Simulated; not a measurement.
# Lattice dynamics of CsYbCl3 (Pm-3m)

Task: relax CsYbCl3 (Pm-3m), then find its harmonic phonons.

Calculated with an electronic-structure code; DFT PBEsol+U, scalar-relativistic, plane waves, PAW.

**1. Starting point**

It takes space group Pm-3m (No. 221, cubic). Conventional cell: a = 5.426 Å, b = 5.426 Å, c = 5.426 Å, α = 90.00°, β = 90.00°, γ = 90.00°. Nearest to Cs lie 12 Cl at 3.84 Å. Yb has 6 Cl at 2.71 Å nearest. Nearest to Cl lie 2 Yb at 2.71 Å and 4 Cs at 3.84 Å. Farther neighbours and most contacts between anions are not listed.

Structure file:

```cif
data_structure
_symmetry_space_group_name_H-M 'Pm-3m'
_symmetry_Int_Tables_number 221
_cell_length_a 5.4257
_cell_length_b 5.4257
_cell_length_c 5.4257
_cell_angle_alpha 90.000
_cell_angle_beta 90.000
_cell_angle_gamma 90.000
_cell_volume 159.73
loop_
_atom_site_label
_atom_site_type_symbol
_atom_site_symmetry_multiplicity
_atom_site_Wyckoff_symbol
_atom_site_fract_x
_atom_site_fract_y
_atom_site_fract_z
_atom_site_occupancy
Cs1 Cs 1 a 0.00000 0.00000 0.00000 1
Yb1 Yb 1 b 0.50000 0.50000 0.50000 1
Cl1 Cl 3 c 0.50000 0.50000 0.00000 1
```

**2. Bringing the structure to rest**

Harmonic phonons are second derivatives at a point where the forces vanish, and they are wanted at zero stress, so atoms and cell are relaxed first.

Input file input.yaml:

```yaml
crystal:
  lattice:
    - [5.425725, 0.0, 0.0]
    - [0.0, 5.425725, 0.0]
    - [0.0, 0.0, 5.425725]
  atoms:
    - { symbol: Cs, position: [0.0, 0.0, 0.0] }
    - { symbol: Yb, position: [0.5, 0.5, 0.5] }
    - { symbol: Cl, position: [0.5, 0.5, 0.0] }
    - { symbol: Cl, position: [0.5, 0.0, 0.5] }
    - { symbol: Cl, position: [0.0, 0.5, 0.5] }
kpoints:
  mp_grid: { grid: [4, 4, 4] }
hamiltonian:
  xc: pbesol
  hubbard: { sites: [{ species: Yb, l: f, u_eff: 6.0 }] }
scf:
  occupations: { method: gaussian, width: 0.02 }
output:
  forces: true
  stress: true
  eigenvalues: true
relax:
  adjacent_minimum: "off"
  f_tol: 0.005
  max_steps: 80
  cell: { stress_tol: 0.05 }
```

On the command line:

```console
$ dft run input.yaml --threads 8 --pin off --max-ram 14336MiB --backend cpu --events-out ev --progress --plain --runs-dir out
```

Numbers of over 12 decimals in the logs are rounded to 6 here.

The program printed:

```text
Cs: projections on atomic orbitals take those of the free atom [Kr 4d10] 5s2 5p6 6s1, of charge +0.00 (hamiltonian.pseudopotentials.projection_atoms); the dataset's partial waves leave at most 8.5e-6 of an orbital's norm unspanned inside its sphere
Yb: projections on atomic orbitals take those of the free atom [Kr 4d10] 4f14 5s2 5p6 5d0 6s2, of charge +0.00 (hamiltonian.pseudopotentials.projection_atoms); the dataset's partial waves leave at most 1.5e-4 of an orbital's norm unspanned inside its sphere
Cl: projections on atomic orbitals take those of the free atom [Ne] 3s2 3p5, of charge +0.00 (hamiltonian.pseudopotentials.projection_atoms); the dataset's partial waves leave at most 2.1e-7 of an orbital's norm unspanned inside its sphere
Engine: dft, x86_64-unknown-linux-gnu
Pseudopotentials: kind: paw
Pseudopotential: Cs, paw, valence charge 9, recommended cutoff 420 eV (normal), Cs.paw
Pseudopotential: Yb, paw, valence charge 24, recommended cutoff 420 eV (normal), Yb.paw
Pseudopotential: Cl, paw, valence charge 7, recommended cutoff 420 eV (normal), Cl.paw
Functional definition: PBEsol
  exchange = pbesol_x
  correlation = pbesol_c
Crystal: 5 atoms, lattice volume = 159.725 Å³
Basis set: ecut = 420 eV, 3119 PW (Γ), exchange–correlation on 80×80×80 points (8 copies of the dense FFT grid, shifted against one another)
Bands: 33, of which v1, the nominal top of the filled ones, is band 27 counted from 1 (26 counted from 0)
Symmetry: 48 space group operations
Space group: Pm-3m (ITA 221), of the structure as read, at distance tolerance 5.4e-5 Å
k-points: 10 of 64
Non-local potential: Cs, projectors of the file, l = 0: 3, l = 1: 2, l = 2: 2, l = 3: 2
Non-local potential: Yb, projectors of the file, l = 0: 3, l = 1: 2, l = 2: 2, l = 3: 3
Non-local potential: Cl, projectors of the file, l = 0: 2, l = 1: 2, l = 2: 2
PAW form: soft (Blöchl's): semilocal exchange-correlation on the pseudo side does not see the compensation charge
PAW frozen core: Cs, regenerated for the run's functional, and the local potential with it (the file was generated under x = pbe(κ = 0.804, μ = 0.219515), c = pbe(β = 0.066725))
PAW frozen core: Yb, regenerated for the run's functional, and the local potential with it (the file was generated under x = pbe(κ = 0.804, μ = 0.219515), c = pbe(β = 0.066725))
PAW frozen core: Cl, regenerated for the run's functional, and the local potential with it (the file was generated under x = pbe(κ = 0.804, μ = 0.219515), c = pbe(β = 0.066725))
PAW one-centre angular grid: Cs, 194 points (default); XC on 64 Gauss nodes
PAW one-centre angular grid: Yb, 590 points (default); XC on 64 Gauss nodes
PAW one-centre angular grid: Cl, 110 points (default); XC on 64 Gauss nodes
Initial density: superposition of atomic densities (chi_scale 0.1, normalization cell, long waves kept (reshape's long-wave potential 0.00 eV rms))
Initial wavefunctions: pseudopotential atomic-orbital guess
Functional: x = pbesol(κ = 0.804, μ = 0.123457), c = pbesol(β = 0.046)
SCF iter   1: F=—  HF=-22457.013081 eV  |F-HF|=—  |Δ(HF+E_count)|=         —  Δρ=4.02e-2  dr2=3.49e0  ethr=3.10e-3  ⟨swp⟩=9.0  Hψ=1636  notcnv=0
preconditioner: auto → Resta (q_TF=auto, 2.277 Å⁻¹)  ε∞=5.1  [insulator: Δε(μ)=3.906 eV  Ē_g=9.644 eV  σ=0.020 eV  W_gap=1.00  n_scr=26 (ndim 8)  ℏωp=19.5 eV  f_vac=0.017  D(μ)=0.00/eV (n_scr^D=0)  ε∞_Penn≈5.1]
SCF iter   2: F=—  HF=-22456.301406 eV  |F-HF|=—  |Δ(HF+E_count)|=   7.12e-1  Δρ=1.63e-2  dr2=8.35e-1  ethr=3.10e-3  ⟨swp⟩=3.5  Hψ=850  notcnv=0  defer=16
SCF iter   3: F=—  HF=-22455.914056 eV  |F-HF|=—  |Δ(HF+E_count)|=   3.87e-1  Δρ=1.62e-2  dr2=6.82e-1  ethr=1.55e-3  ⟨swp⟩=3.5  Hψ=839  notcnv=0  defer=17
SCF iter   4: F=—  HF=-22455.689938 eV  |F-HF|=—  |Δ(HF+E_count)|=   2.24e-1  Δρ=6.76e-3  dr2=1.74e-1  ethr=1.26e-3  ⟨swp⟩=2.8  Hψ=589  notcnv=0  defer=18
SCF iter   5: F=—  HF=-22455.629687 eV  |F-HF|=—  |Δ(HF+E_count)|=   6.03e-2  Δρ=1.66e-3  dr2=1.31e-2  ethr=3.21e-4  ⟨swp⟩=3.6  Hψ=734  notcnv=0  defer=18
SCF iter   6: F=—  HF=-22455.626900 eV  |F-HF|=—  |Δ(HF+E_count)|=   2.79e-3  Δρ=5.10e-4  dr2=5.63e-4  ethr=2.42e-5  ⟨swp⟩=3.5  Hψ=720  notcnv=0  defer=18
SCF iter   7: F=—  HF=-22455.626949 eV  |F-HF|=—  |Δ(HF+E_count)|=   4.94e-5  Δρ=2.29e-4  dr2=8.91e-5  ethr=1.04e-6  ⟨swp⟩=2.2  Hψ=542  notcnv=0  defer=18
SCF iter   8: F=—  HF=-22455.626957 eV  |F-HF|=—  |Δ(HF+E_count)|=   8.12e-6  Δρ=3.66e-5  dr2=2.13e-6  ethr=1.65e-7  ⟨swp⟩=2.3  Hψ=563  notcnv=0  defer=18
SCF iter   9: F=—  HF=-22455.626958 eV  |F-HF|=—  |Δ(HF+E_count)|=   1.11e-6  Δρ=7.27e-6  dr2=1.75e-7  ethr=3.95e-9  ⟨swp⟩=2.0  Hψ=581  notcnv=0  defer=18
SCF iter  10: F=-22455.626958 eV  HF=-22455.626958 eV  |F-HF|=1.26e-8  |Δ(HF+E_count)|=   1.33e-7  Δρ=2.08e-6  dr2=1.19e-8  ethr=1.85e-10  ⟨swp⟩=14.0  Hψ=2123  notcnv=0
SCF 1 converged in 10 iterations: F = -22455.626958 eV  dr2 = 1.19e-8
  greatest PAW one-centre occupation: 0.996 electrons in one spin orbital (limit 2), on the Yb atom at site 1 (counted from 0), in its partial waves of l = 0
relax step   1: F+E_penalty+E_count = -22455.62695830 eV  Δ(F+E_penalty+E_count) = +0.000e0 eV  max|allowed force component| = 1.148e-28 eV/Å  Δτ_max = 0.0000 Å  P = -0.722 GPa  Ω = 159.725 Å³  (10 SCF iters, dr2 threshold 1.00e-7 eV, accepted)
Crystal: 5 atoms, lattice volume = 156.897 Å³
Basis set: ecut = 420 eV, 3071 PW (Γ), exchange–correlation on 80×80×80 points (8 copies of the dense FFT grid, shifted against one another)
Initial density: handed on by an earlier stage of this run
Initial wavefunctions: those handed on with the density
iter 1 solved again at ethr=2.12e-6 eV; its pass at ethr=3.10e-3 eV (dr2=1.14e-3 eV) is discarded
SCF iter   1: F=—  HF=-22455.636599 eV  |F-HF|=—  |Δ(HF+E_count)|=         —  Δρ=5.89e-4  dr2=1.20e-3  ethr=2.12e-6  ⟨swp⟩=2.2  Hψ=1936  notcnv=0
preconditioner: auto → Resta (q_TF=auto, 2.284 Å⁻¹)  ε∞=4.1  [insulator: Δε(μ)=3.100 eV  Ē_g=12.145 eV  σ=0.020 eV  W_gap=1.00  n_scr=26 (ndim 8)  ℏωp=21.4 eV  f_vac=0.060  D(μ)=0.00/eV (n_scr^D=0)  ε∞_Penn≈4.1]
SCF iter   2: F=—  HF=-22455.636233 eV  |F-HF|=—  |Δ(HF+E_count)|=   3.66e-4  Δρ=3.02e-4  dr2=2.72e-4  ethr=2.12e-6  ⟨swp⟩=2.9  Hψ=621  notcnv=0
SCF iter   3: F=—  HF=-22455.636188 eV  |F-HF|=—  |Δ(HF+E_count)|=   4.56e-5  Δρ=2.09e-4  dr2=8.95e-5  ethr=5.05e-7  ⟨swp⟩=2.6  Hψ=621  notcnv=0
SCF iter   4: F=—  HF=-22455.636132 eV  |F-HF|=—  |Δ(HF+E_count)|=   5.56e-5  Δρ=1.34e-4  dr2=2.33e-5  ethr=1.66e-7  ⟨swp⟩=3.0  Hψ=666  notcnv=0
SCF iter   5: F=—  HF=-22455.636131 eV  |F-HF|=—  |Δ(HF+E_count)|=   1.40e-6  Δρ=3.29e-5  dr2=1.74e-6  ethr=4.31e-8  ⟨swp⟩=2.7  Hψ=588  notcnv=0
SCF iter   6: F=-22455.636132 eV  HF=-22455.636132 eV  |F-HF|=1.43e-7  |Δ(HF+E_count)|=   8.50e-7  Δρ=6.18e-6  dr2=7.84e-8  ethr=9.26e-10  ⟨swp⟩=8.2  Hψ=1753  notcnv=0
SCF 2 converged in 6 iterations: F = -22455.636132 eV  dr2 = 7.84e-8
relax step   2: F+E_penalty+E_count = -22455.63613180 eV  Δ(F+E_penalty+E_count) = -9.174e-3 eV  max|allowed force component| = 7.684e-29 eV/Å  Δτ_max = 0.0000 Å  P = -0.268 GPa  Ω = 156.897 Å³  energy of the carried Pulay correction = +3.623e-4 eV  (6 SCF iters, dr2 threshold 5.00e-7 eV, accepted)
Crystal: 5 atoms, lattice volume = 155.269 Å³
Basis set: ecut = 420 eV, 2969 PW (Γ), exchange–correlation on 80×80×80 points (8 copies of the dense FFT grid, shifted against one another)
iter 1 solved again at ethr=9.51e-7 eV; its pass at ethr=3.10e-3 eV (dr2=5.13e-4 eV) is discarded
SCF iter   1: F=—  HF=-22455.637797 eV  |F-HF|=—  |Δ(HF+E_count)|=         —  Δρ=3.41e-4  dr2=3.99e-4  ethr=9.51e-7  ⟨swp⟩=2.5  Hψ=1810  notcnv=0
preconditioner: auto → Resta (q_TF=auto, 2.288 Å⁻¹)  ε∞=4.1  [insulator: Δε(μ)=3.097 eV  Ē_g=12.156 eV  σ=0.020 eV  W_gap=1.00  n_scr=26 (ndim 8)  ℏωp=21.5 eV  f_vac=0.059  D(μ)=0.00/eV (n_scr^D=0)  ε∞_Penn≈4.1]
SCF iter   2: F=—  HF=-22455.637681 eV  |F-HF|=—  |Δ(HF+E_count)|=   1.16e-4  Δρ=1.80e-4  dr2=9.48e-5  ethr=7.38e-7  ⟨swp⟩=2.9  Hψ=599  notcnv=0
SCF iter   3: F=—  HF=-22455.637669 eV  |F-HF|=—  |Δ(HF+E_count)|=   1.24e-5  Δρ=1.41e-4  dr2=3.65e-5  ethr=1.76e-7  ⟨swp⟩=2.6  Hψ=685  notcnv=0
SCF iter   4: F=—  HF=-22455.637644 eV  |F-HF|=—  |Δ(HF+E_count)|=   2.43e-5  Δρ=7.49e-5  dr2=7.61e-6  ethr=6.76e-8  ⟨swp⟩=3.0  Hψ=666  notcnv=0
SCF iter   5: F=—  HF=-22455.637645 eV  |F-HF|=—  |Δ(HF+E_count)|=   1.88e-7  Δρ=1.77e-5  dr2=4.80e-7  ethr=1.41e-8  ⟨swp⟩=2.2  Hψ=538  notcnv=0
SCF iter   6: F=-22455.637645 eV  HF=-22455.637645 eV  |F-HF|=3.75e-8  |Δ(HF+E_count)|=   3.34e-7  Δρ=3.83e-6  dr2=2.20e-8  ethr=3.34e-10  ⟨swp⟩=7.5  Hψ=1745  notcnv=0
SCF 3 converged in 6 iterations: F = -22455.637645 eV  dr2 = 2.20e-8
relax step   3: F+E_penalty+E_count = -22455.63764497 eV  Δ(F+E_penalty+E_count) = -1.513e-3 eV  max|allowed force component| = 1.530e-29 eV/Å  Δτ_max = 0.0000 Å  P = +0.015 GPa  Ω = 155.269 Å³  energy of the carried Pulay correction = +5.738e-4 eV  (6 SCF iters, dr2 threshold 1.80e-7 eV, accepted)
Basis set: ecut = 420 eV, 2969 PW (Γ), exchange–correlation on 72×72×72 points (8 copies of the dense FFT grid, shifted against one another)
Initial wavefunctions: pseudopotential atomic-orbital guess (no wavefunctions were taken with the density)
iter 1 solved again at ethr=3.50e-7 eV; its pass at ethr=3.10e-3 eV (dr2=1.89e-4 eV) is discarded
SCF iter   1: F=—  HF=-22455.637087 eV  |F-HF|=—  |Δ(HF+E_count)|=         —  Δρ=2.17e-5  dr2=1.50e-7  ethr=3.50e-7  ⟨swp⟩=3.5  Hψ=2711  notcnv=0
eigensolver tolerance schedule: the retry pair's looser diagonalisation over-reported the residual by 1262.66 of it (diagonalisation noise at 0.17 of the residual, at the tolerance the schedule requests for it); recorded, not acted on — ethr = c·dr2/N_el stays at c = 1.0e-1
preconditioner: auto → Resta (q_TF=auto, 2.288 Å⁻¹)  ε∞=4.1  [insulator: Δε(μ)=3.076 eV  Ē_g=12.152 eV  σ=0.020 eV  W_gap=1.00  n_scr=26 (ndim 8)  ℏωp=21.5 eV  f_vac=0.047  D(μ)=0.00/eV (n_scr^D=0)  ε∞_Penn≈4.1]
SCF iter   2: F=—  HF=-22455.637094 eV  |F-HF|=—  |Δ(HF+E_count)|=   6.96e-6  Δρ=2.80e-5  dr2=8.30e-7  ethr=2.77e-10  ⟨swp⟩=3.0  Hψ=864  notcnv=0
SCF iter   3: F=—  HF=-22455.637094 eV  |F-HF|=—  |Δ(HF+E_count)|=   1.72e-7  Δρ=8.01e-6  dr2=2.08e-8  ethr=2.77e-10  ⟨swp⟩=3.0  Hψ=669  notcnv=0
SCF iter   4: F=—  HF=-22455.637094 eV  |F-HF|=—  |Δ(HF+E_count)|=   2.32e-8  Δρ=3.60e-6  dr2=5.22e-9  ethr=3.85e-11  ⟨swp⟩=2.1  Hψ=606  notcnv=0
SCF iter   5: F=—  HF=-22455.637094 eV  |F-HF|=—  |Δ(HF+E_count)|=  2.29e-10  Δρ=8.92e-7  dr2=4.96e-10  ethr=9.67e-12  ⟨swp⟩=2.0  Hψ=590  notcnv=0
SCF iter   6: F=—  HF=-22455.637094 eV  |F-HF|=—  |Δ(HF+E_count)|=  8.95e-10  Δρ=1.54e-7  dr2=4.61e-11  ethr=1.00e-12  ⟨swp⟩=4.6  Hψ=1776  notcnv=0
SCF iter   7: F=-22455.637094 eV  HF=-22455.637094 eV  |F-HF|=3.64e-12  |Δ(HF+E_count)|=  1.16e-10  Δρ=3.50e-8  dr2=3.10e-12  ethr=1.00e-12  ⟨swp⟩=4.8  Hψ=1266  notcnv=0
SCF 4 converged in 7 iterations: F = -22455.637094 eV  dr2 = 3.10e-12
relax step   4: F+E_penalty+E_count = -22455.63709388 eV  Δ(F+E_penalty+E_count) = +5.511e-4 eV  max|allowed force component| = 6.732e-30 eV/Å  Δτ_max = 0.0000 Å  P = +0.012 GPa  Ω = 155.269 Å³  stress off target by 1.22e-2 GPa  SCF on the basis re-selected at this cell (its energy is not comparable with the rows above)  (7 SCF iters)
basis re-selected at this cell: Δ(F+E_penalty+E_count) = +5.511e-4 eV, ΔP = -0.003 GPa vs the last step (what re-selecting the basis moved, of the pressure what is left beyond the Pulay correction that the steps carried, after the strain that the cell walked since its last selection, with what the two solves' SCF thresholds leave and, on support functions, any second-order correction that the steps lacked; it is no measure of the basis error at this ecutwfc). The dense FFT grid was sized anew with the basis: this SCF ran on 36×36×36 points, the steps before it on 40×40×40, so part of this shift can come from that change (see relax.cell in the input reference). [rest of the remark cut]
SCF converged after 7 iterations
Free energy (F): -22455.637094 eV
Harris-Foulkes:  -22455.637094 eV  (|F-HF|=3.64e-12)
Internal energy: -22455.637094 eV  (E = F + TS)
E sigma→0 (E₀):  -22455.637094 eV
Fermi energy:    6.782054 eV
--- Per-component energies (eV) ---
  E_band       = -182.180067
  E_kinetic    = 979.776077
  E_local      = -9086.217638  (includes V_loc(G=0)·N_el)
  E_nonlocal   = 688.348921
  E_hartree    = 3942.664090
  E_xc         = -652.777068
  E_vxc        = -693.207267  (∫ρ·V_xc dr)
  E_hubbard    = 0.075335  (on-site DFT+U / exact-exchange correction)
  E_vhub       = -41.773828  (the Hubbard potential's part of the band-sum identity)
  E_paw        = -14155.265041  (= ΣΔE_a)
  E_vpaw       = 85.565207  (= ΣTr[D̂ρ^β])
  E_aug_tail   = 0.000280  (compensation charges beyond the density's cutoff)
  E_ewald      = -4173.750701
  E_core_change = 1.508650  (= ΣΔE_core)
  E_smearing   = -0.000000  (= −TS)
  E_closure    = 0.000000  (closes the sum)
  Σ components = -22455.637094   (vs F -22455.637094, Δ=0.00e0)
--- Forces (eV/Å), atoms counted from 1 ---
  atom   1  Cs    -0.00000000    -0.00000000    -0.00000000
  atom   2  Yb     0.00000000    -0.00000000    -0.00000000
  atom   3  Cl    -0.00000000    -0.00000000    -0.00000000
  atom   4  Cl     0.00000000     0.00000000     0.00000000
  atom   5  Cl     0.00000000     0.00000000     0.00000000
  max |Σ_I F_I| component: 8.41e-30 eV/Å
--- Stress (GPa, compression-positive) ---
        0.012162       0.000000       0.000000
        0.000000       0.012162       0.000000
        0.000000       0.000000       0.012162
  P = ⅓ Tr σ = 0.0122 GPa (0.122 kbar)
--- Band table (eV; the first three rows and the last of 10) ---
  k-point 0: bands = [... 23 lower, 5.0912, 5.2443, 5.2443, 5.2443, 8.3196, 8.7910, 8.7910, 8.7910, ... 2 higher]
  k-point 1: bands = [... 23 lower, 5.0907, 5.1327, 5.2138, 5.2138, 8.9524, 9.0494, 9.4871, 9.4871, ... 2 higher]
  k-point 2: bands = [... 23 lower, 5.0739, 5.0905, 5.1993, 5.1993, 9.1629, 10.1055, 10.1112, 10.5641, ... 2 higher]
  k-point 9: bands = [... 23 lower, 4.9841, 4.9919, 4.9919, 4.9919, 9.9518, 9.9518, 9.9518, 10.5418, ... 2 higher]
Occupation matrices written to <dir>
--- Relaxed structure (3 steps of the walk, 3 accepted, 1 SCFs on fresh bases) ---
  F+E_penalty+E_count = -22455.63709388 eV   max|allowed force component| = 6.732e-30 eV/Å   (the final SCF, on the basis selected at the relaxed cell)
  cell:  # Å, volume = 155.2692 Å³
    - [5.374793, 0, 0]
    - [0, 5.374793, 0]
    - [0, 0, 5.374793]
  atoms:
    - { symbol: Cs, position: [0, 0, 0] }
    - { symbol: Yb, position: [0.5, 0.5, 0.5] }
    - { symbol: Cl, position: [0.5, 0.5, 0] }
    - { symbol: Cl, position: [0.5, 0, 0.5] }
    - { symbol: Cl, position: [0, 0.5, 0.5] }
```

Elapsed: 2.7 s, on 8 threads of Intel Xeon Platinum 8559C (Emerald Rapids), shared host; peak memory 0.76 GiB; 15 s of CPU time.

Relaxation path:

```
step  energy less that of the first step (eV)  largest force component (eV/Å)  pressure (GPa)  volume (Å³)
   1                                   0.0000                          0.0000           -0.72       159.73
   2                                  -0.0092                          0.0000           -0.27       156.90
   3                                  -0.0107                          0.0000            0.01       155.27
  4*                                  -0.0101                          0.0000            0.01       155.27
```

Relaxation steps marked * repeat the geometry before them on a plane-wave basis chosen anew for their cell, so energy and pressure can jump there.

The run keeps the 48 symmetry operations that it works with, so distortions that break them were not tested.

```
conventional cell, symmetrised  before  after  change
                         a (Å)   5.426  5.375  -0.9 %
                         b (Å)   5.426  5.375  -0.9 %
                         c (Å)   5.426  5.375  -0.9 %
              volume (Å³/atom)   31.95  31.05  -2.8 %
```

Final coordinates:

```xyz
5
Lattice="5.3748 0.0000 0.0000 0.0000 5.3748 0.0000 0.0000 0.0000 5.3748" Properties=species:S:1:pos:R:3 pbc="T T T"
Cs    0.0000    0.0000    0.0000
Yb    2.6874    2.6874    2.6874
Cl    2.6874    2.6874    0.0000
Cl    2.6874    0.0000    2.6874
Cl    0.0000    2.6874    2.6874
```

A gap read on the k-mesh alone can miss the band edges.

Numbers from this step:

* pressure: 0.01216 GPa
* gap on the k-mesh: 3.075 eV
* volume per atom: 31.05 Å³
* direct gap on mesh: 3.075 eV

In this step the volume went from 31.95 to 31.05 Å³/atom.

**3. Relaxing to small forces for the phonons**

Phonons need a cell at rest on their own settings, so the relaxation is repeated with tight tolerances on forces and stress, using the mesh and the filling of the phonon run that follows.

input.yaml, the sections that differ from step 2:

```yaml
crystal:
  lattice:
    - [5.3747933369, 0.0, 0.0]
    - [0.0, 5.3747933369, 0.0]
    - [0.0, 0.0, 5.3747933369]
  atoms:
    - { symbol: Cs, position: [0.0, 0.0, 0.0] }
    - { symbol: Yb, position: [0.5, 0.5, 0.5] }
    - { symbol: Cl, position: [0.5, 0.5, 0.0] }
    - { symbol: Cl, position: [0.5, 0.0, 0.5] }
    - { symbol: Cl, position: [0.0, 0.5, 0.5] }
scf:
  occupations: { method: fixed }
relax:
  adjacent_minimum: "off"
  f_tol: 0.001
  max_steps: 60
  cell: { stress_tol: 0.01 }
# kpoints, hamiltonian, output: as in step 2
```

The program printed:

```text
[...]
Crystal: 5 atoms, lattice volume = 155.269 Å³
Basis set: ecut = 420 eV, 2969 PW (Γ), exchange–correlation on 72×72×72 points (8 copies of the dense FFT grid, shifted against one another)
Bands: 33, of which v1, the nominal top of the filled ones, is band 27 counted from 1 (26 counted from 0)
Symmetry: 48 space group operations
[...]
k-points: 10 of 64
[...]
Occupation matrices written to <dir>
--- Relaxed structure (2 steps of the walk, 2 accepted, 1 SCFs on fresh bases) ---
[...]
cell:  # Å, volume = 155.3154 Å³
    - [5.375326, 0.0, 0]
    - [0.0, 5.375326, 0.0]
    - [0, 0.0, 5.375326]
  atoms:
    - { symbol: Cs, position: [0, 0, 0] }
    - { symbol: Yb, position: [0.5, 0.5, 0.5] }
    - { symbol: Cl, position: [0.5, 0.5, 0] }
    - { symbol: Cl, position: [0.5, 0, 0.5] }
    - { symbol: Cl, position: [0, 0.5, 0.5] }
[key lines of the parts left out:]
SCF converged after 9 iterations
Free energy (F): -22455.637090 eV
Fermi energy:    5.240833 eV
P = ⅓ Tr σ = 0.0039 GPa (0.039 kbar)
```

Run time: 2.1 s. Hardware: 8 threads; peak memory 0.74 GiB.

Little changed from the start: no atom moved by 0.005 Å and no cell edge by 0.1 %.

This step gave:

* pressure: 0.003922 GPa
* volume per atom: 31.06 Å³

The forces vanish by symmetry and the pressure is 0.004 GPa, within the tolerances set. The cell now holds 31.06 Å³/atom.

[end of part 1 of 3]

[Logs are printed without paths, hosts, clocks, repeated set-up lines and the standing remarks that a program may print on its own settings, such as how far it seeks lower states.]

[Hosts, paths, dates, database ids (printed as entryN), source tags and the programs' standing remarks are cut or masked in the printed files.]
